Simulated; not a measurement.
# Formation energy and levels of the hydrogen interstitial H_i (antibonding, by N) in GaN (P6_3mc)

Charge states of H_i (antibonding, by N) in GaN (P6_3mc), set against the band edges. Model: a cell of 72 host atoms with 1 H put in.

Program: an electronic-structure code. Level of theory: place-levels on r2SCAN runs: charge-transition levels and formation energies with image-charge correction and potential alignment at the atomic sites; PAW set soft_1. Results are calculated unless marked as measured.

The experiments to compare with:

For GaN, wurtzite (literature experimental value, sample not described, 2 K), “On the origin of Blue Luminescence in Mg doped GaN” (2017, arxiv:1708.04036) quotes earlier work: band gap (band gap at 2 K) 3.51 eV [Literature value quoted for comparison without method or sample details; may be an …].

This is a report of a sequence of runs, with most program output left out.

### Step 1. The structure

The cell holds 73 atoms: 36 Ga, 36 N and 1 H. Cell: a = 9.550 Å, b = 9.550 Å, c = 10.368 Å, α = 90.0°, β = 90.0°, γ = 120.0°. It derives from GaN (space group P6_3mc). Nearest the centre at fractional (0.614, 0.562, 0.405): H73 at 0.00 Å, N35 at 1.03 Å, Ga58 at 1.87 Å, Ga34 at 1.87 Å, Ga33 at 1.89 Å, N67 at 2.42 Å, N43 at 2.42 Å, N60 at 2.76 Å.

As a file:

The host's dielectric constants go in as inputs: (5.83, 5.83, 6.02) for the electrons alone, (10.10, 10.10, 11.19) with the ions, computed on the host (DFPT, PBEsol, on the r2SCAN cell), and a cell off the functional's own equilibrium shifts the ionic part.

The cell's shortest repeat is 9.5 Å.

### Step 2. Charge states

A transition level is the Fermi level at which two charge states cost the same, so each charge needs its own total energy, at its own relaxed structure.

Random displacements of about 0.05 Å break the site symmetry at the start, so that the relaxation can reach a distorted minimum if there is one. Forces are taken at one point at (¼, ¼, ¼). The cell holds 1 electron more than the neutral one, with a uniform background that keeps it neutral on the whole.

The sampling was tested on the host first: at the k-points planned (1x1x1 shifted 0.25 0.25 0.25) its energy lies -0.023 eV an atom from the dense-mesh value, a large miss, so this sampling is coarse for the host.

One of the inputs; charge, spin and start change from state to state.

Contents of qm1.relax/input.yaml:

```yaml
crystal:
  lattice:
    - [3.18327254, 0.0, 0.0]
    - [-1.59163627, 2.75679489, 0.0]
    - [0.0, 0.0, 5.18383161]
  atoms:
    - { symbol: Ga, position: [0.66666667, 0.33333333, 0.49910624] }
    - { symbol: Ga, position: [0.33333333, 0.66666667, 0.99910624] }
    - { symbol: "N", position: [0.66666667, 0.33333333, 0.87589376] }
    - { symbol: "N", position: [0.33333333, 0.66666667, 0.37589376] }
  supercell: [3, 3, 2]
  defects:
    - { interstitial: { symbol: H, position: [0.614274, 0.561881, 0.405413] } }
total_charge: -1
basis:
  ecutwfc: 500
  xc_grid: 2
hamiltonian:
  xc: r2scan
  pseudopotentials: { kind: paw, paw: { folder: soft_1 } }
kpoints:
  mp_grid: { grid: [1, 1, 1], shift: [0.25, 0.25, 0.25] }
scf:
  occupations: { method: fixed }
  max_iter: 80
output:
  forces: true
  charged_corrections: { epsilon: [5.83, 5.83, 6.02], static_epsilon: [10.1, 10.1, 11.19] }
relax:
  f_tol: 0.02
  max_steps: 80
  random_displacement: { amplitude: 0.05, seed: 4128 }
checkpoint:
  write: "../qm1.relax.run"
  compress: false
  write_wavefunctions: true
  write_every: 100000
```

Command:

```bash
$ dft run input.yaml --threads 4 --pin off --max-ram 15073MiB --backend cpu --events-out ev --progress --plain --runs-dir out
```

The relaxed structure is kept and the sampling changed to a 2×2×2 shifted mesh.

The run of this state that the levels use, under r2SCAN:

Contents of qm1.point/input.yaml:

```yaml
crystal:
  checkpoint: "../qm1.relax.run"
  host: checkpoint
total_charge: -1
basis:
  ecutwfc: 500
  xc_grid: 2
hamiltonian:
  xc: r2scan
  pseudopotentials: { kind: paw, paw: { folder: soft_1 } }
kpoints:
  mp_grid: { grid: [2, 2, 2], shift: [0.5, 0.5, 0.5] }
scf:
  occupations: { method: fermi_dirac, width: 0.01 }
  max_iter: 80
output:
  forces: true
  eigenvalues: true
  charged_corrections:
    epsilon: [5.83, 5.83, 6.02]
    static_epsilon: [10.1, 10.1, 11.19]
    defect_position: [0.614274, 0.561881, 0.405413]
  eigenstates: { localisation: true }
  populations: true
  band_densities: [{ bands: [v1, v1] }, { bands: [c1, c1] }]
  write_density: true
  write_potential: true
  volumetric_format: npy
  elf: true
checkpoint:
  read: "../qm1.relax.run"
  write: "../qm1.point.run"
  compress: false
  write_wavefunctions: false
  write_every: 100000
```

Relaxations under r2SCAN at one point at (¼, ¼, ¼); times on 4 threads of Arm Neoverse V2, shared host:

| charge | moment (μB) | occupations | outcome | steps | largest displacement against the far atoms (Å) | time |
| --- | --- | --- | --- | --- | --- | --- |
| −1 | 0 | fixed | converged | 15 | 0.93 | 5.9 min |
| 0 | 1 | fixed | converged | 12 | 0.67 | 12 min |
| +1 | 0 | fixed | converged | 5 | 0.17 | 2.4 min |

Single points under r2SCAN at a 2×2×2 shifted mesh; times on 4 threads of Arm Neoverse V2, shared host:

| charge | moment (μB) | occupations | outcome | time |
| --- | --- | --- | --- | --- |
| −1 | 0 | fermi-dirac | converged | 2.7 min |
| 0 | 1 | fermi-dirac | converged | 5.6 min |
| +1 | 0 | fermi-dirac | converged | 2.6 min |

Distances (Å) from H73 to the nearest atoms after relaxation with r2SCAN:

| charge | moment (μB) | 1. | 2. | 3. | 4. | 5. | 6. |
| --- | --- | --- | --- | --- | --- | --- | --- |
| −1 | 0 | N 1.02 | N 2.11 | N 2.14 | Ga 2.19 | Ga 2.20 | Ga 2.23 |
| 0 | 1 | N 1.03 | N 2.14 | Ga 2.14 | N 2.15 | Ga 2.19 | Ga 2.20 |
| +1 | 0 | N 1.03 | Ga 2.05 | Ga 2.07 | Ga 2.07 | N 2.31 | N 2.34 |

### Step 3. Placing the levels, r2SCAN

A charged cell interacts with its images and the background, and its potential has another zero than the host's. place-levels removes the first by a point-charge model, screened by the static dielectric constant since the ions have relaxed around the charge, and the second by comparing potentials at atoms far from the defect.

The host is a run of the defect-free crystal in the same cutoffs, grids and k-points, so that basis and sampling errors cancel in part in the differences. The host is run in a cell of 4 atoms on a matching mesh. Its band edges are searched through the zone by a band path, so the gap is smaller than, or equal to, that on the mesh. Chemical potentials are energies per atom of H (H2 molecule), run with the same functional and cutoff.

Contents of levels.point.yaml:

```yaml
host:
  run: host.point.run
states: [qm1.point.run, q0_M1.point.run, qp1.point.run]
geometry_from:
  qm1.point.run: qm1.relax.run
  q0_M1.point.run: q0_M1.relax.run
  qp1.point.run: qp1.relax.run
  host.point.run: host.relax.run
chemical_potentials:
  H:
    energy: -15.945394
    dataset: "<sha256 of the dataset>"
epsilon: [5.83, 5.83, 6.02]
static_epsilon: [10.1, 10.1, 11.19]
vertical:
  - { from: qm1.point.run, to: qm1.point_neutral.run }
  - { from: qp1.point.run, to: qp1.point_neutral.run }
```

Command:

```bash
$ dft place-levels levels.point.yaml -- --threads 4 --pin off --max-ram 15073MiB
```

The job ended after 0.3 s (4 threads of Arm Neoverse V2, shared host).

Under r2SCAN the gap is 2.35 eV, (+1/0) 3.07 (outside the gap), (0/−1) 3.11 (outside the gap) (with band filling) eV.

Levels between the charges placed, in eV above the valence top:

```csv
,gap (eV),(+1/0),(0/−1)
r2SCAN,2.35,3.07,3.11
```

Corrections by state:

| charge | moment (μB) | image terms and alignment (eV) | band filling (eV) | ε used | over the lowest of its charge, as the program ranks them, band filling apart (eV) |
| --- | --- | --- | --- | --- | --- |
| +1 | 0.0 | 0.232 | - | principal values (10.10, 10.10, 11.19) | 0.000 |
| 0 | 1.0 | 0.000 | - | - | 0.000 |
| −1 | 0.0 | 0.165 | -0.014 | principal values (10.10, 10.10, 11.19) | 0.000 |

The charged structures listed were also run neutral, and place-levels reads from each pair, by the potential or the spins, how wide the charge is by which they differ; that can be the carrier of either run.

```csv
charge,rms radius (Å),spread where it is widest against the cell (Å),wide from (Å),reading
+1,5.8,3.65,1.43,wide
−1,1.9,1.37,1.43,narrow
```

The neutral runs of these pairs need not share the spin of the lowest neutral state, and very wide values only mean spread over the cell.

From the program's caveats on the states, each cut to its opening words:

- charge +1: it parts from the run at its places by a charge that spreads by about 3.7 Å along one vector (1.4 Å or more is wide), by its potential at epsilon [5.83, 5.83, [...]
- charge 0 (1 μB): its displacements don't fall off away from the defect: farther atoms stand 0.014 Å off the host's places
- charge 0 (1 μB): flagged: stability check not made
- charge −1: a band-filling correction moves a carrier to the host's band edge, which changes its energy by -0.014 eV
- charge −1: its displacements don't fall off away from the defect: farther atoms stand 0.022 Å off the host's places

The host's formation energy from the elements is -0.653 eV per atom; it sets how far the chemical potentials can move.

Formation energies (eV), Ga-rich (Δμ(Ga) = 0.00 eV, Δμ(N) = -1.31 eV, Δμ(H) = 0.00 eV):

| charge | Fermi level at the valence top | at the conduction bottom |
| --- | --- | --- |
| +1 | 0.14 | 2.49 |
| 0 | 3.21 | 3.21 |
| −1 | 6.32 | 3.97 |

Formation energies (eV), N-rich (Δμ(N) = 0.00 eV, Δμ(Ga) = -1.31 eV, Δμ(H) = 0.00 eV):

```
charge  Fermi level at the valence top  at the conduction bottom
    +1                            0.14                      2.49
     0                            3.21                      3.21
    −1                            6.32                      3.97
```

### Step 4. The same at the relaxations' own k-points

The relaxations' own energies give the levels at their sampling, for comparison.

Contents of levels.relax_mesh.yaml:

```yaml
host:
  run: host.relax.run
states: [qm1.relax.run, q0_M1.relax.run, qp1.relax.run]
chemical_potentials:
  H:
    energy: -15.945394
    dataset: "<sha256 of the dataset>"
```

Command:

```bash
$ dft place-levels levels.relax_mesh.yaml -- --threads 4 --pin off --max-ram 15073MiB
```

It took 0.1 s on 4 threads.

Levels between neighbouring charges, in eV above the valence top:

|  | gap (eV) | (+1/0) | (0/−1) |
| --- | --- | --- | --- |
| one point at (¼, ¼, ¼) | 2.36 | 3.19 | 3.06 |
| a 2×2×2 shifted mesh | 2.35 | 3.07 | 3.11 |

Going from one point at (¼, ¼, ¼) to a 2×2×2 shifted mesh moves the levels that carry no band-filling term by up to 0.12 eV and formation energies against the elements by up to 0.12 eV; band-filling terms, which differ between samplings, are in these energies.

### Step 5. Placing the levels, PBEsol

PBEsol on the same structure is run to see how far the result rests on the functional, though not on the errors that semilocal functionals share.

qm1.pbesol/input.yaml, as its differences from qm1.point/input.yaml of step 2:

```diff
@@ -5,7 +5,7 @@
 basis:
-  ecutwfc: 500
+  ecutwfc: 420
   xc_grid: 2
 hamiltonian:
-  xc: r2scan
-  pseudopotentials: { kind: paw, paw: { folder: soft_1 } }
+  xc: pbesol
+  pseudopotentials: { kind: paw, paw: { folder: soft_1 }, xc_functional: pbe }
 kpoints:
@@ -28,6 +28,4 @@
   volumetric_format: npy
-  elf: true
 checkpoint:
-  read: "../qm1.relax.run"
-  write: "../qm1.point.run"
+  write: "../qm1.pbesol.run"
   compress: false
```

Wall time 1.9 min (4 threads); peak memory 5.6 GiB; 7.4 min of CPU time.

Contents of levels.pbesol.yaml:

```yaml
host:
  run: host.pbesol.run
  levels_from: { run: edges.pbesol.run }
states: [qm1.pbesol.run, q0_M1.pbesol.run, qp1.pbesol.run]
geometry_from:
  qm1.pbesol.run: qm1.relax.run
  q0_M1.pbesol.run: q0_M1.relax.run
  qp1.pbesol.run: qp1.relax.run
  host.pbesol.run: host.relax.run
chemical_potentials:
  H:
    energy: -15.609228
    dataset: "<sha256 of the dataset>"
```

Command:

```bash
$ dft place-levels levels.pbesol.yaml -- --threads 4 --pin off --max-ram 15073MiB
```

Elapsed: 0.21 s, on 4 threads.

Under PBEsol the gap is 1.88 eV, (+1/0) 2.56 (outside the gap) (with band filling), (0/−1) 2.65 (outside the gap) (with band filling) eV.

### Step 6. The ladder

Levels between neighbouring charges, in eV above each run's own valence top:

```
                                                 gap (eV)  (+1/0)  (0/−1)  CPU time a state at this stage (restarts are quicker than cold starts)
                     r2SCAN, 2×2×2 shifted mesh      2.35    3.07    3.11                                                                  14 min
PBEsol on r2SCAN structures, 2×2×2 shifted mesh      1.88    2.56    2.65                                                                  10 min
```

### Step 7. Outcome

* gap of the host: 2.35 eV (r2SCAN)
* level (plus 1/0): 3.07 eV above the valence top, past the conduction bottom
* level (0/minus 1): 3.11 eV above the valence top, past the conduction bottom (3.13 eV above the valence top without the band-filling term)
* lowest of the charges placed, just above the valence top (0.02 eV): +1
* lowest of the charges placed, just below the conduction bottom (0.02 eV): +1
* lowest formation energy at mid-gap of the charges run, Ga-rich: 1.32 eV
* lowest formation energy at mid-gap of the charges run, N-rich: 1.32 eV

In words: Of the charges placed (−1, 0 and +1), +1 is the lowest from 0.02 eV above the valence top to 0.02 eV below the conduction bottom, a gap of 2.35 eV. Charges above +1 were not placed, so these runs say nothing of levels that involve them. States placed: +1 at 0 μB; 0 at 1 μB; −1 at 0 μB. Other spin states or structures, where not listed, weren't placed. The program finds carriers beyond a band edge of the host and adds a band-filling term at charge −1 (-0.01 eV); steps to such a charge show no bound level, and a defect level inside a band would be read the same way. At charge −1 the atom put in ends up to 0.9 Å from its starting place, so the name tells the start alone and the levels can join different sites. H is taken at its element; compounds, which aren't counted here, bound the chemical potentials and would shift these formation energies. Going from one point at (¼, ¼, ¼) to a 2×2×2 shifted mesh moves the levels that carry no band-filling term by up to 0.12 eV and formation energies against the elements by up to 0.12 eV; band-filling terms, which differ between samplings, are in these energies. What this leaves open: r2SCAN makes the gap too small and tends to spread out bound carriers; where a gas molecule sets a chemical potential or the host's formation energy, its binding is uncorrected; force components of up to 0.23 eV/Å remain in a run at the final settings.

Calculation against experiment:

| quantity | measured | PBEsol | r2SCAN |
| --- | --- | --- | --- |
| band gap (least gap of the host) (eV) | 3.51 | 1.88 (-1.63 eV) | 2.35 (-1.16 eV) |

Measured values from arxiv:1708.04036 (2017).

How well it matches: For the band gap, of the levels listed nearest comes r2SCAN (-1.16 eV, a clear miss) and farthest PBEsol (-1.63 eV, a clear miss). Local and semilocal functionals usually give gaps below the measured ones. Zero-point and thermal motion shift the measured gap.

[Logs are printed without paths, hosts, clocks, repeated set-up lines and the standing remarks that a program may print on its own settings, such as how far it seeks lower states.]

[Hosts, paths, dates, database ids (printed as entryN), source tags and the programs' standing remarks are cut or masked in the printed files.]

[Where a table of states has a column of steps, it counts the stored structures, which are thinned; the runs took as many ionic steps or more.]

[A defect's name tells the site on which it was built; relaxed atoms can leave that site.]

[For some hosts the program warned that the k-mesh of the response run may be too coarse for force constants and the static dielectric constant; such warnings are not shown here.]
